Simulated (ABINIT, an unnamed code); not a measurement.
**TaC (Fm-3m): phonons and their coupling to the electrons**

Wanted: the coupling constant λ of TaC (Fm-3m) at ambient pressure.

Program: ABINIT 10.8.3. Level of theory: DFT PBE, scalar-relativistic, plane waves, PseudoDojo norm-conserving pseudopotentials. Results are calculated unless marked as measured.

**What experiment says.**

“Superconductivity and topological aspects of the rock-salt carbides NbC and TaC” (2020, arxiv:2006.02321) reports for TaC, rock salt, by specific heat and Tc with McMillan formula (pressed powder pellet): electron-phonon coupling λ (McMillan inversion of measured Tc and Debye temperature, mu*=0.13) 0.65 ± 0.03 [not directly measured: semi-empirical McMillan estimate from measured Tc and Debye …].

The database entry behind the starting cell differs from later determinations by our own check (0.1 to 0.3 % short, probably kX units), so it need not match the best structure at ambient conditions.

## (1) The structure

The structure is cubic, space group Fm-3m (No. 225). The conventional cell has a = 4.446 Å, b = 4.446 Å, c = 4.446 Å, α = 90.00°, β = 90.00°, γ = 90.00°. Nearest to Ta lie 6 C at 2.22 Å. C has 6 Ta at 2.22 Å nearest. Farther neighbours are not listed.

Coordinates:

```cif
data_structure
_symmetry_space_group_name_H-M 'P 1'
_symmetry_Int_Tables_number 1
_cell_length_a 3.1438
_cell_length_b 3.1438
_cell_length_c 3.1438
_cell_angle_alpha 60.000
_cell_angle_beta 60.000
_cell_angle_gamma 60.000
_cell_volume 21.97
loop_
_atom_site_label
_atom_site_type_symbol
_atom_site_fract_x
_atom_site_fract_y
_atom_site_fract_z
_atom_site_occupancy
Ta1 Ta 0.00000 0.00000 0.00000 1
C2 C 0.50000 0.50000 0.50000 1
```

## (2) A probe with smearing

A first run with smearing and empty bands tells whether the crystal has a gap, which decides between fixed occupations and smearing later on.

File probe.abi:

```
# ground state
tolvrs 1.0d-08
prtden 1
prtwf 1

# basis, mesh and filling
ecut 37.0
ngkpt 8 8 8
nshiftk 1
shiftk 0.0 0.0 0.0
istwfk *1
occopt 7
tsmear 0.005
nband 15
nstep 100
diemac 9.0
prtebands 0
prtgsr 0

# cell and atoms
acell 3*1.0 Angstrom
rprim 
    0.0 2.223 2.223
    2.223 0.0 2.223
    2.223 2.223 0.0
ntypat 2
znucl 73 6
natom 2
typat 1 2
xred 
    0.0 0.0 0.0
    0.5 0.5 0.5
pp_dirpath "./pseudo"
pseudos "Ta.upf, C.upf"
```

Launch:

```sh
$ OMP_NUM_THREADS=1 mpirun -n 16 abinit probe.abi > probe.log
```

Numbers of over 12 decimals in the logs are rounded to 6 here.

probe.abo, the main output file:

```text
[banners, grids, parts of the stress and lines that vanish by symmetry left out]
- input  file    -> probe.abi
- output file    -> probe.abo
- root for input  files -> probei
[...]
Symmetries : space group Fm -3 m (#225); Bravais cF (face-center cubic)
[...]
mpw =        1639          nfft =       46656          nkpt =          29
[...]
== DATASET  1 ==================================================================
[...]
-    --> not optimal distribution: autoparal keyword recommended in input file <--
[...]
cutoff_energies: {ecut:  37.0, pawecutdg:  -1.0, }
[...]
ETOT  1  -70.985783263558    -7.099E+01 1.548E-01 9.169E+02
 ETOT  2  -70.898893286709     8.689E-02 2.023E-02 1.516E+03
 ETOT  3  -71.170564659164    -2.717E-01 9.854E-03 1.036E+00
 ETOT  4  -71.170871162461    -3.065E-04 2.368E-03 2.734E-01
 ETOT  5  -71.170850931073     2.023E-05 1.546E-03 2.795E-01
 ETOT  6  -71.170901528401    -5.060E-05 7.182E-04 2.782E-02
 ETOT  7  -71.170906972678    -5.444E-06 2.287E-04 4.809E-04
 ETOT  8  -71.170907066383    -9.370E-08 1.847E-04 3.025E-06
 ETOT  9  -71.170907066978    -5.945E-10 7.567E-05 5.548E-09
 At SCF step    9       vres2   =  5.55E-09 < tolvrs=  1.00E-08 =>converged.
[...]
sigma(1 1)= -2.15034092E-04  sigma(3 2)=  0.00000000E+00
  sigma(2 2)= -2.15034092E-04  sigma(3 1)=  0.00000000E+00
  sigma(3 3)= -2.15034092E-04  sigma(2 1)=  0.00000000E+00
[...]
convergence: {deltae: -5.945E-10, res2:  5.548E-09, residm:  7.567E-05, diffor: null, }
etotal    :  -7.11709071E+01
[...]
sigma(1 1)= -2.15034092E-04  sigma(3 2)=  0.00000000E+00
  sigma(2 2)= -2.15034092E-04  sigma(3 1)=  0.00000000E+00
  sigma(3 3)= -2.15034092E-04  sigma(2 1)=  0.00000000E+00
[...]
- sigma(1 1)= -6.32652142E+00  sigma(3 2)=  0.00000000E+00
- sigma(2 2)= -6.32652142E+00  sigma(3 1)=  0.00000000E+00
- sigma(3 3)= -6.32652142E+00  sigma(2 1)=  0.00000000E+00
[...]
fcart     -0.0000000000E+00 -0.0000000000E+00 -0.0000000000E+00
           strten     -2.1503409243E-04 -2.1503409243E-04 -2.1503409243E-04
================================================================================

[key lines of the parts left out:]
pressure_GPa:   6.3265E+00
```

Elapsed: 3.6 s, on 16 MPI ranks of Arm Neoverse V2, shared host.

This step gave:

```
volume per atom   : 10.99 Å³
pressure          : 6.327 GPa
gap on the k-mesh : 0 eV
```

No gap opens on this mesh, so smearing is kept; the printed pressure holds the stress of the finite basis too.

## (3) Relaxing the cell and atoms

The harmonic expansion needs vanishing forces, and a free crystal bears no stress, so cell and atoms are brought to rest. Stress is more sensitive to the basis than forces are: the last 3 Ha under the cutoff are smoothed with ecutsm, and the cutoff is raised above that of the later runs.

File relax.abi:

```
# relaxation
ionmov 2
optcell 2
dilatmx 1.08
ntime 40
tolmxf 1.0d-05
tolvrs 1.0d-14
prtwf 0
prtden 0
chksymtnons 0

# basis, mesh and filling
ecut 46.0
ecutsm 3.0
ngkpt 10 10 10
nshiftk 1
shiftk 0.0 0.0 0.0
istwfk *1
occopt 7
tsmear 0.01
nband 15
nstep 100
diemac 1000000.0
prtebands 0
prtgsr 0

# cell and atoms
acell 3*1.0 Angstrom
rprim 
    0.0 2.223 2.223
    2.223 0.0 2.223
    2.223 2.223 0.0
ntypat 2
znucl 73 6
natom 2
typat 1 2
xred 
    0.0 0.0 0.0
    0.5 0.5 0.5
pp_dirpath "./pseudo"
pseudos "Ta.upf, C.upf"
```

Launch:

```sh
$ OMP_NUM_THREADS=1 mpirun -n 16 abinit relax.abi > relax.log
```

relax.abo, the main output file:

```text
[banners, grids, parts of the stress and lines that vanish by symmetry left out]
- input  file    -> relax.abi
- output file    -> relax.abo
- root for input  files -> relaxi
[...]
Symmetries : space group Fm -3 m (#225); Bravais cF (face-center cubic)
[...]
mpw =        2812          nfft =       64000          nkpt =          47
[...]
== DATASET  1 ==================================================================
[...]
cutoff_energies: {ecut:  46.0, pawecutdg:  -1.0, }
[...]
ETOT  1  -70.985513339352    -7.099E+01 1.453E-01 1.267E+03
 ETOT  2  -70.941396712923     4.412E-02 3.201E-02 1.749E+03
 ETOT  3  -71.171249568913    -2.299E-01 4.861E-02 1.137E+00
 ETOT  4  -71.171645228056    -3.957E-04 8.866E-03 2.593E-01
 ETOT  5  -71.171647306361    -2.078E-06 3.052E-03 1.520E-01
[...]
At SCF step   11       vres2   =  2.00E-15 < tolvrs=  1.00E-14 =>converged.
[...]
sigma(1 1)= -2.22969688E-04  sigma(3 2)=  0.00000000E+00
  sigma(2 2)= -2.22969688E-04  sigma(3 1)=  0.00000000E+00
  sigma(3 3)= -2.22969688E-04  sigma(2 1)=  0.00000000E+00
[...]
convergence: {deltae:  1.123E-12, res2:  1.995E-15, residm:  1.850E-04, diffor: null, }
etotal    :  -7.11716697E+01
[...]
ETOT  1  -71.170699551105    -7.117E+01 1.143E-04 1.343E+01
[...]
At SCF step    9       vres2   =  4.00E-16 < tolvrs=  1.00E-14 =>converged.
[...]
sigma(1 1)=  5.60793289E-06  sigma(3 2)=  0.00000000E+00
  sigma(2 2)=  5.60793289E-06  sigma(3 1)=  0.00000000E+00
  sigma(3 3)=  5.60793289E-06  sigma(2 1)=  0.00000000E+00
[...]
convergence: {deltae: -1.009E-12, res2:  4.002E-16, residm:  6.924E-06, diffor: null, }
etotal    :  -7.11719894E+01
[...]
ETOT  1  -71.171988750432    -7.117E+01 3.241E-06 8.498E-03
[...]
At SCF step    8       vres2   =  8.82E-17 < tolvrs=  1.00E-14 =>converged.
[...]
sigma(1 1)=  1.36783052E-07  sigma(3 2)=  0.00000000E+00
  sigma(2 2)=  1.36783052E-07  sigma(3 1)=  0.00000000E+00
  sigma(3 3)=  1.36783052E-07  sigma(2 1)=  0.00000000E+00
[...]
convergence: {deltae: -4.263E-13, res2:  8.820E-17, residm:  1.136E-07, diffor: null, }
etotal    :  -7.11719896E+01
[...]
ETOT  1  -71.171989576491    -7.117E+01 4.952E-08 5.304E-06
[...]
ETOT  6  -71.171989577008    -1.023E-12 3.968E-09 2.711E-14
 ETOT  7  -71.171989577007     4.974E-13 1.103E-09 3.003E-17
 At SCF step    7       vres2   =  3.00E-17 < tolvrs=  1.00E-14 =>converged.
[...]
sigma(1 1)= -8.88062783E-11  sigma(3 2)=  0.00000000E+00
  sigma(2 2)= -8.88062852E-11  sigma(3 1)=  0.00000000E+00
  sigma(3 3)= -8.88062852E-11  sigma(2 1)=  0.00000000E+00
[...]
convergence: {deltae:  4.974E-13, res2:  3.003E-17, residm:  1.103E-09, diffor: null, }
etotal    :  -7.11719896E+01
[...]
At Broyd/MD step   4, gradients are converged :
[...]
sigma(1 1)= -8.88062783E-11  sigma(3 2)=  0.00000000E+00
  sigma(2 2)= -8.88062852E-11  sigma(3 1)=  0.00000000E+00
  sigma(3 3)= -8.88062852E-11  sigma(2 1)=  0.00000000E+00
[...]
- sigma(1 1)= -2.61277091E-06  sigma(3 2)=  0.00000000E+00
- sigma(2 2)= -2.61277112E-06  sigma(3 1)=  0.00000000E+00
- sigma(3 3)= -2.61277112E-06  sigma(2 1)=  0.00000000E+00
[...]
fcart     -0.0000000000E+00 -0.0000000000E+00 -0.0000000000E+00
           strten     -8.8806278303E-11 -8.8806285242E-11 -8.8806285242E-11
================================================================================

[key lines of the parts left out:]
pressure_GPa:   2.6128E-06
Total energy (etotal) [Ha]= -7.11719895770072E+01
```

Run time: 17 s. Hardware: 16 MPI ranks; 4.4 min of CPU time.

Step by step:

```csv
step,energy less that of the first step (eV),largest force (eV/Å),volume (Å³)
1,0.0000,0.0000,21.97
2,-0.0087,0.0000,22.41
3,-0.0087,0.0000,22.40
4,-0.0087,0.0000,22.40
```

```csv
"conventional cell, symmetrised",before,after,change
a (Å),4.446,4.475,+0.7 %
b (Å),4.446,4.475,+0.7 %
c (Å),4.446,4.475,+0.7 %
volume (Å³/atom),10.99,11.20,+2.0 %
```

The relaxed structure:

```xyz
2
Lattice="0.0000 2.2375 2.2375 2.2375 0.0000 2.2375 2.2375 2.2375 0.0000" Properties=species:S:1:pos:R:3 pbc="T T T"
Ta    0.0000    0.0000    0.0000
C     2.2375    2.2375    2.2375
```

This step gave:

* volume per atom: 11.20 Å³
* pressure: 2.61e-6 GPa

The volume changes by +2.0 % in this run and stands +2.0 % from the first cell.

## (4) Ground state

First-order wavefunctions inherit every error of the ground state, hence the very tight tolvrs. Smearing stays on, as the first look found no gap above 0.3 eV.

File gs.abi:

```
# ground state
tolvrs 1.0d-16
prtden 1
prtwf 1

# basis, mesh and filling
ecut 37.0
ngkpt 12 12 12
nshiftk 1
shiftk 0.0 0.0 0.0
istwfk *1
occopt 7
tsmear 0.01
nband 15
nstep 100
diemac 1000000.0
prtebands 0
prtgsr 0

# cell and atoms
acell 3*1.0 Angstrom
rprim 
    0.0 2.237488551 2.237488551
    2.237488551 0.0 2.237488551
    2.237488551 2.237488551 0.0
ntypat 2
znucl 73 6
natom 2
typat 1 2
xred 
    0.0 0.0 0.0
    0.5 0.5 0.5
pp_dirpath "./pseudo"
pseudos "Ta.upf, C.upf"
```

Launch:

```sh
$ OMP_NUM_THREADS=1 mpirun -n 16 abinit gs.abi > gs.log
```

gs.abo, the main output file:

```text
[banners, grids, parts of the stress and lines that vanish by symmetry left out]
- input  file    -> gs.abi
- output file    -> gs.abo
- root for input  files -> gsi
[...]
Symmetries : space group Fm -3 m (#225); Bravais cF (face-center cubic)
[...]
mpw =        1660          nfft =       46656          nkpt =          72
[...]
== DATASET  1 ==================================================================
[...]
cutoff_energies: {ecut:  37.0, pawecutdg:  -1.0, }
[...]
ETOT  1  -70.983934753742    -7.098E+01 1.405E-01 9.259E+02
 ETOT  2  -70.929440928769     5.449E-02 3.690E-02 1.324E+03
 ETOT  3  -71.171386609141    -2.419E-01 9.885E-03 1.036E+00
 ETOT  4  -71.171646200513    -2.596E-04 1.784E-02 1.901E-01
 ETOT  5  -71.171641745893     4.455E-06 2.959E-03 1.407E-01
[...]
ETOT 11  -71.171670756603     9.521E-13 6.180E-04 2.271E-15
 ETOT 12  -71.171670756604    -1.037E-12 5.137E-04 5.511E-18
 At SCF step   12       vres2   =  5.51E-18 < tolvrs=  1.00E-16 =>converged.
[...]
sigma(1 1)=  5.29647314E-06  sigma(3 2)=  0.00000000E+00
  sigma(2 2)=  5.29647314E-06  sigma(3 1)=  0.00000000E+00
  sigma(3 3)=  5.29647314E-06  sigma(2 1)=  0.00000000E+00
[...]
convergence: {deltae: -1.037E-12, res2:  5.511E-18, residm:  5.137E-04, diffor: null, }
etotal    :  -7.11716708E+01
[...]
sigma(1 1)=  5.29647314E-06  sigma(3 2)=  0.00000000E+00
  sigma(2 2)=  5.29647314E-06  sigma(3 1)=  0.00000000E+00
  sigma(3 3)=  5.29647314E-06  sigma(2 1)=  0.00000000E+00
[...]
- sigma(1 1)=  1.55827620E-01  sigma(3 2)=  0.00000000E+00
- sigma(2 2)=  1.55827620E-01  sigma(3 1)=  0.00000000E+00
- sigma(3 3)=  1.55827620E-01  sigma(2 1)=  0.00000000E+00
[...]
fcart     -0.0000000000E+00 -0.0000000000E+00 -0.0000000000E+00
           strten      5.2964731381E-06  5.2964731381E-06  5.2964731381E-06
================================================================================

[key lines of the parts left out:]
pressure_GPa:  -1.5583E-01
```

The job ended after 6.8 s (16 MPI ranks).

This step gave:

| Quantity | Value |
| --- | --- |
| pressure | -0.1558 GPa |

The cell stands at -0.16 GPa: the relaxation ran with a smoothed and higher cutoff and on another k mesh.

[end of part 1 of 6]

[Host names and launcher messages were left out of these logs when they were recorded.]

[Logs are printed without paths, hosts, clocks, repeated set-up lines and the standing remarks that a program may print on its own settings, such as how far it seeks lower states.]

[Hosts, paths, dates, database ids (printed as entryN), source tags and the programs' standing remarks are cut or masked in the printed files.]
